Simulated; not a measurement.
# λ, α²F and ρ(T) of CaP2Rh2 (I4/mmm)

The plan: relax CaP2Rh2 (I4/mmm), check its phonons, and, if the lattice is stable, compute its Eliashberg function and ρ(T).

Calculated with an electronic-structure code; DFT PBEsol, scalar-relativistic, plane waves, PAW.

**What experiment says.**

For CaRh2P2 (Pb-flux-grown single crystals), “Superconductivity without Fe or Ni in the phosphides BaIr2P2 and BaRh2P2” (2009, arxiv:0902.4476) gives, by heat capacity: Sommerfeld coefficient γ (electronic specific heat coefficient) 10.7 ± 0.2 mJ/(mol K²).

**1. Set-up**

It takes space group I4/mmm (No. 139, tetragonal). The conventional cell has a = 4.016 Å, b = 4.016 Å, c = 9.667 Å, α = 90.00°, β = 90.00°, γ = 90.00°. Ca has 10 P at 3.05 to 3.72 Å and 8 Rh at 3.14 Å nearest. Nearest to P lie 1 P at 2.23 Å and 4 Rh at 2.39 Å and 5 Ca at 3.05 to 3.72 Å. Rh has 4 P at 2.39 Å and 4 Rh at 2.84 Å and 4 Ca at 3.14 Å nearest. Farther neighbours are not listed.

**2. Relaxing cell and atoms**

The structure is brought to rest under this functional.

The input, input.yaml:

```yaml
crystal:
  lattice:
    - [-2.007776695, 2.007776695, 4.8337190747]
    - [2.007776695, -2.007776695, 4.8337190747]
    - [2.007776695, 2.007776695, -4.8337190747]
  atoms:
    - { symbol: Ca, position: [0.0, 0.0, 0.0] }
    - { symbol: P, position: [0.61553446, 0.61553446, 0.0] }
    - { symbol: P, position: [0.38446554, 0.38446554, 0.0] }
    - { symbol: Rh, position: [0.75, 0.25, 0.5] }
    - { symbol: Rh, position: [0.25, 0.75, 0.5] }
kpoints:
  mp_grid: { grid: [10, 10, 10] }
hamiltonian:
  xc: pbesol
scf:
  occupations: { method: gaussian, width: 0.1 }
output:
  forces: true
  stress: true
  eigenvalues: true
relax:
  adjacent_minimum: "off"
  f_tol: 0.005
  max_steps: 80
  cell: { stress_tol: 0.05 }
```

Run with:

```sh
> dft run input.yaml --threads 16 --pin off --max-ram 61440MiB --backend cuda --events-out ev --progress --plain --runs-dir out --max-vram 78GiB
```

Numbers of over 12 decimals in the logs are rounded to 6 here.

The log of the run:

```text
Engine: dft, aarch64-unknown-linux-gnu
Pseudopotentials: kind: paw
Pseudopotential: Ca, paw, valence charge 10, recommended cutoff 420 eV (normal), Ca.paw
Pseudopotential: P, paw, valence charge 5, recommended cutoff 420 eV (normal), P.paw
Pseudopotential: Rh, paw, valence charge 17, recommended cutoff 420 eV (normal), Rh.paw
Functional definition: PBEsol
  exchange = pbesol_x
  correlation = pbesol_c
[...]
Crystal: 5 atoms, lattice volume = 77.942 Å³
Basis set: ecut = 420 eV, 1509 PW (Γ), exchange–correlation on 80×80×80 points (8 copies of the dense FFT grid, shifted against one another)
Bands: 33, of which v1, the nominal top of the filled ones, is band 27 counted from 1 (26 counted from 0)
Symmetry: 16 space group operations
Space group: I4/mmm (ITA 139), of the structure as read, at distance tolerance 4.3e-5 Å
k-points: 102 of 1000
Non-local potential: Ca, projectors of the file, l = 0: 3, l = 1: 2, l = 2: 2
Non-local potential: P, projectors of the file, l = 0: 2, l = 1: 2, l = 2: 2
Non-local potential: Rh, projectors of the file, l = 0: 3, l = 1: 2, l = 2: 2, l = 3: 1
PAW form: soft (Blöchl's): semilocal exchange-correlation on the pseudo side does not see the compensation charge
PAW frozen core: Ca, regenerated for the run's functional, and the local potential with it (the file was generated under x = pbe(κ = 0.804, μ = 0.219515), c = pbe(β = 0.066725))
PAW frozen core: P, regenerated for the run's functional, and the local potential with it (the file was generated under x = pbe(κ = 0.804, μ = 0.219515), c = pbe(β = 0.066725))
PAW frozen core: Rh, regenerated for the run's functional, and the local potential with it (the file was generated under x = pbe(κ = 0.804, μ = 0.219515), c = pbe(β = 0.066725))
PAW one-centre angular grid: Ca, 110 points (default); XC on 64 Gauss nodes
PAW one-centre angular grid: P, 110 points (default); XC on 64 Gauss nodes
PAW one-centre angular grid: Rh, 590 points (default); XC on 64 Gauss nodes
Initial density: superposition of atomic densities (neutral atoms: chi_scale 0, normalization atom), corrected by the library's trained network
Initial wavefunctions: pseudopotential atomic-orbital guess
[...]
Functional: x = pbesol(κ = 0.804, μ = 0.123457), c = pbesol(β = 0.046)
SCF iter   1: F=—  HF=-15956.521795 eV  |F-HF|=—  |Δ(HF+E_count)|=         —  Δρ=6.58e-3  dr2=3.07e-2  ethr=1.77e-3  ⟨swp⟩=7.6  Hψ=15856  notcnv=0
preconditioner: auto → Kerker (q_TF=auto, 2.566 Å⁻¹)  [metal: Δε(μ)=0.004 eV  Ē_g=10.193 eV  σ=0.100 eV  W_gap=0.02  n_scr=30 (ndim 8)  ℏωp=25.2 eV  f_vac=0.000  D(μ)=3.12/eV (n_scr^D=32)]
SCF iter   2: F=—  HF=-15956.516327 eV  |F-HF|=—  |Δ(HF+E_count)|=   5.47e-3  Δρ=3.36e-3  dr2=9.34e-3  ethr=5.68e-5  ⟨swp⟩=2.3  Hψ=5107  notcnv=0
[...]
SCF iter   7: F=-15956.513972 eV  HF=-15956.513972 eV  |F-HF|=7.96e-9  |Δ(HF+E_count)|=   1.49e-7  Δρ=5.11e-6  dr2=2.14e-8  ethr=1.85e-10  ⟨swp⟩=8.4  Hψ=17243  notcnv=0
SCF 1 converged in 7 iterations: F = -15956.513972 eV  dr2 = 2.14e-8
  greatest PAW one-centre occupation: 1.000 electrons in one spin orbital (limit 2), on the Rh atom at site 4 (counted from 0), in its partial waves of l = 0
relax step   1: F+E_penalty+E_count = -15956.51397207 eV  Δ(F+E_penalty+E_count) = +0.000e0 eV  max|allowed force component| = 2.395e-1 eV/Å  Δτ_max = 0.0000 Å  P = -3.196 GPa  Ω = 77.942 Å³  (7 SCF iters, dr2 threshold 1.00e-7 eV, accepted)
[...]
Crystal: 5 atoms, lattice volume = 76.226 Å³
Basis set: ecut = 420 eV, 1493 PW (Γ), exchange–correlation on 80×80×80 points (8 copies of the dense FFT grid, shifted against one another)
[...]
iter 1 solved again at ethr=1.15e-4 eV; its pass at ethr=3.10e-3 eV (dr2=6.22e-2 eV) is discarded
SCF iter   1: F=—  HF=-15956.540573 eV  |F-HF|=—  |Δ(HF+E_count)|=         —  Δρ=6.49e-3  dr2=5.78e-2  ethr=1.15e-4  ⟨swp⟩=1.4  Hψ=17149  notcnv=0
preconditioner: auto → Kerker (q_TF=auto, 2.576 Å⁻¹)  [metal: Δε(μ)=0.004 eV  Ē_g=10.310 eV  σ=0.100 eV  W_gap=0.02  n_scr=22 (ndim 8)  ℏωp=25.5 eV  f_vac=0.000  D(μ)=2.82/eV (n_scr^D=22)]
[...]
SCF 2 converged in 6 iterations: F = -15956.531696 eV  dr2 = 1.35e-7
[...]
relax step   2: F+E_penalty+E_count = -15956.53169635 eV  Δ(F+E_penalty+E_count) = -1.772e-2 eV  max|allowed force component| = 3.306e-2 eV/Å  Δτ_max = 0.0010 Å  P = +0.286 GPa  Ω = 76.226 Å³  energy of the carried Pulay correction = +5.602e-4 eV  (6 SCF iters, dr2 threshold 5.00e-7 eV, accepted)
[...]
SCF 3 converged in 6 iterations: F = -15956.531958 eV  dr2 = 5.25e-9
relax step   3: F+E_penalty+E_count = -15956.53195781 eV  Δ(F+E_penalty+E_count) = -2.615e-4 eV  max|allowed force component| = 2.538e-2 eV/Å  Δτ_max = 0.0019 Å  P = +0.000 GPa  Ω = 76.386 Å³  energy of the carried Pulay correction = +5.076e-4 eV  (6 SCF iters, dr2 threshold 3.34e-7 eV, accepted)
[...]
relax step   4: F+E_penalty+E_count = -15956.53198120 eV  Δ(F+E_penalty+E_count) = -2.339e-5 eV  max|allowed force component| = 1.115e-2 eV/Å  Δτ_max = 0.0008 Å  P = -0.002 GPa  Ω = 76.399 Å³  energy of the carried Pulay correction = +5.033e-4 eV  (6 SCF iters, dr2 threshold 4.03e-8 eV, accepted)
[...]
relax step   5: F+E_penalty+E_count = -15956.53198596 eV  Δ(F+E_penalty+E_count) = -4.761e-6 eV  max|allowed force component| = 1.446e-4 eV/Å  Δτ_max = 0.0005 Å  P = -0.001 GPa  Ω = 76.407 Å³  energy of the carried Pulay correction = +5.006e-4 eV  (6 SCF iters, dr2 threshold 7.77e-9 eV, accepted)
[...]
SCF iter   8: F=-15956.531500 eV  HF=-15956.531500 eV  |F-HF|=0.00e0  |Δ(HF+E_count)|=    0.00e0  Δρ=1.66e-9  dr2=1.60e-15  ethr=1.00e-12  ⟨swp⟩=3.0  Hψ=11191  notcnv=0
SCF 6 converged in 8 iterations: F = -15956.531500 eV  dr2 = 1.60e-15
relax step   6: F+E_penalty+E_count = -15956.53150003 eV  Δ(F+E_penalty+E_count) = +4.859e-4 eV  max|allowed force component| = 2.851e-5 eV/Å  Δτ_max = 0.0000 Å  P = -0.002 GPa  Ω = 76.407 Å³  stress off target by 3.54e-3 GPa  SCF on the basis re-selected at this cell (its energy is not comparable with the rows above)  (8 SCF iters)
basis re-selected at this cell: Δ(F+E_penalty+E_count) = +4.859e-4 eV, ΔP = -0.001 GPa vs the last step (what re-selecting the basis moved, of the pressure what is left beyond the Pulay correction that the steps carried, after the strain that the cell walked since its last selection, with what the two solves' SCF thresholds leave and, on support functions, any second-order correction that the steps lacked; it is no m [...]
SCF converged after 8 iterations
Free energy (F): -15956.531500 eV
Harris-Foulkes:  -15956.531500 eV  (|F-HF|=0.00e0)
Internal energy: -15956.516285 eV  (E = F + TS)
E sigma→0 (E₀):  -15956.523893 eV
Entropy (-TS):   -0.015215 eV (-3.043 meV/atom)
Fermi energy:    15.460852 eV
--- Per-component energies (eV) ---
  E_band       = -396.094150
  E_kinetic    = 1582.265819
  E_local      = -5411.450811  (includes V_loc(G=0)·N_el)
  E_nonlocal   = 844.762162
  E_hartree    = 2035.729369
  E_xc         = -705.776744
  E_vxc        = -856.638237  (∫ρ·V_xc dr)
  E_paw        = -8994.565347  (= ΣΔE_a)
  E_vpaw       = -626.493533  (= ΣTr[D̂ρ^β])
  E_aug_tail   = 0.001710  (compensation charges beyond the density's cutoff)
  E_ewald      = -5308.245828
  E_core_change = 0.763386  (= ΣΔE_core)
  E_smearing   = -0.015215  (= −TS)
  E_closure    = 0.000000  (closes the sum)
  Σ components = -15956.531500   (vs F -15956.531500, Δ=0.00e0)
--- Forces (eV/Å), atoms counted from 1 ---
  atom   1  Ca    -0.00000000     0.00000000    -0.00000000
  atom   2  P     -0.00000000    -0.00000000    -0.00002851
  atom   3  P     -0.00000000    -0.00000000     0.00002851
  atom   4  Rh     0.00000000    -0.00000000     0.00000000
  atom   5  Rh     0.00000000    -0.00000000     0.00000000
  max |Σ_I F_I| component: 8.67e-17 eV/Å
--- Stress (GPa, compression-positive) ---
       -0.001813       0.000000       0.000000
        0.000000      -0.001813       0.000000
        0.000000      -0.000000      -0.003540
  P = ⅓ Tr σ = -0.0024 GPa (-0.024 kbar)
--- Band table (eV; the first three rows and the last of 102) ---
  k-point 0: bands = [... 23 lower, 14.0776, 14.4467, 14.4467, 15.4511, 15.8679, 16.1417, 16.1417, 18.0365, ... 2 higher]
  k-point 1: bands = [... 23 lower, 13.8396, 13.9688, 14.2969, 15.1550, 15.7106, 15.7909, 17.2057, 18.3429, ... 2 higher]
  k-point 2: bands = [... 23 lower, 13.3670, 13.3972, 13.9039, 14.5716, 15.4535, 15.9568, 18.6502, 18.8881, ... 2 higher]
  k-point 101: bands = [... 23 lower, 14.3266, 14.3266, 14.3953, 15.4509, 17.5457, 17.6063, 18.6515, 18.7617, ... 2 higher]
--- Relaxed structure (5 steps of the walk, 5 accepted, 1 SCFs on fresh bases) ---
  F+E_penalty+E_count = -15956.53150003 eV   max|allowed force component| = 2.851e-5 eV/Å   (the final SCF, on the basis selected at the relaxed cell)
  cell:  # Å, volume = 76.4073 Å³
    - [-1.989704, 1.989704, 4.825005]
    - [1.989704, -1.989704, 4.825005]
    - [1.989704, 1.989704, -4.825005]
  atoms:
    - { symbol: Ca, position: [0, 0, 0] }
    - { symbol: P, position: [0.615752, 0.615752, 0] }
    - { symbol: P, position: [0.384248, 0.384248, 0] }
    - { symbol: Rh, position: [0.750000, 0.25, 0.5] }
    - { symbol: Rh, position: [0.25, 0.750000, 0.5] }
```

Elapsed: 5.3 s, on 1 × NVIDIA GB200 with 16 threads of Arm Neoverse V2, shared host; peak memory 1.1 GiB.

Relaxation path:

```
step  energy less that of the first step (eV)  largest force component (eV/Å)  pressure (GPa)  volume (Å³)
   1                                   0.0000                          0.2395           -3.20        77.94
   2                                  -0.0177                          0.0331            0.29        76.23
   3                                  -0.0180                          0.0254            0.00        76.39
   4                                  -0.0180                          0.0111            0.00        76.40
   5                                  -0.0180                          0.0001            0.00        76.41
  6*                                  -0.0175                          0.0000            0.00        76.41
```

Relaxation steps marked * repeat the geometry before them on a plane-wave basis chosen anew for their cell, so energy and pressure can jump there.

The run keeps the 16 symmetry operations that it works with, so distortions that break them were not tested.

```
conventional cell, symmetrised  before  after  change
                         a (Å)   4.016  3.979  -0.9 %
                         b (Å)   4.016  3.979  -0.9 %
                         c (Å)   9.667  9.650  -0.2 %
              volume (Å³/atom)   15.59  15.28  -2.0 %
```

Numbers from this step:

| Quantity | Value |
| --- | --- |
| pressure | -0.002389 GPa |
| volume per atom | 15.28 Å³/atom |
| metallic on mesh | yes |
| gap on the k-mesh | 0 eV |

The largest force is now 2.9e-5 eV/Å and the largest stress component 0.0035 GPa.

**3. Tight relaxation**

No force is left; the cell is relaxed once more with another smearing and tight thresholds.

The input, input.yaml:

```yaml
crystal:
  lattice:
    - [-1.9897041281, 1.9897041281, 4.8250046676]
    - [1.9897041281, -1.9897041281, 4.8250046676]
    - [1.9897041281, 1.9897041281, -4.8250046676]
  atoms:
    - { symbol: Ca, position: [0.0, 0.0, 0.0] }
    - { symbol: P, position: [0.6157520496, 0.6157520496, 0.0] }
    - { symbol: P, position: [0.3842479504, 0.3842479504, 0.0] }
    - { symbol: Rh, position: [0.75, 0.25, 0.5] }
    - { symbol: Rh, position: [0.25, 0.75, 0.5] }
kpoints:
  mp_grid: { grid: [10, 10, 10] }
hamiltonian:
  xc: pbesol
scf:
  occupations: { method: methfessel_paxton, width: 0.2 }
output:
  forces: true
  stress: true
  eigenvalues: true
relax:
  adjacent_minimum: "off"
  f_tol: 0.001
  max_steps: 60
  cell: { stress_tol: 0.01 }
```

The log of the run:

```text
[the first part of the log is left out]
  E_core_change = 0.763386  (= ΣΔE_core)
  E_smearing   = -0.004143  (= −TS)
  E_closure    = 0.000000  (closes the sum)
  Σ components = -15956.525293   (vs F -15956.525293, Δ=0.00e0)
--- Forces (eV/Å), atoms counted from 1 ---
  atom   1  Ca     0.00000000     0.00000000     0.00000000
  atom   2  P      0.00000000    -0.00000000    -0.00069803
  atom   3  P      0.00000000    -0.00000000     0.00069803
  atom   4  Rh     0.00000000     0.00000000     0.00000000
[...]
--- Band table (eV; the first three rows and the last of 102) ---
[...]
--- Relaxed structure (3 steps of the walk, 3 accepted, 1 SCFs on fresh bases) ---
[...]
cell:  # Å, volume = 76.3992 Å³
    - [-1.989523, 1.989523, 4.825375]
    - [1.989523, -1.989523, 4.825375]
    - [1.989523, 1.989523, -4.825375]
  atoms:
    - { symbol: Ca, position: [0, 0, 0] }
    - { symbol: P, position: [0.615731, 0.615731, 0] }
    - { symbol: P, position: [0.384269, 0.384269, 0] }
    - { symbol: Rh, position: [0.75, 0.250000, 0.500000] }
    - { symbol: Rh, position: [0.250000, 0.75, 0.500000] }
[key lines of the parts left out:]
P = ⅓ Tr σ = 0.0008 GPa (0.008 kbar)
```

Run time: 3.4 s. Hardware: 1 × NVIDIA GB200 with 16 threads; peak memory 1.1 GiB.

Little changed from the start: no atom moved by 0.005 Å and no cell edge by 0.1 %.

Numbers from this step:

```yaml
pressure: 8.18e-4 GPa
```

The largest force is now 7.0e-4 eV/Å and the largest stress component 0.0031 GPa, small enough for phonons.

(Continued in part 2 of 3.)

[Logs are printed without paths, hosts, clocks, repeated set-up lines and the standing remarks that a program may print on its own settings, such as how far it seeks lower states.]

[Hosts, paths, dates, database ids (printed as entryN), source tags and the programs' standing remarks are cut or masked in the printed files.]
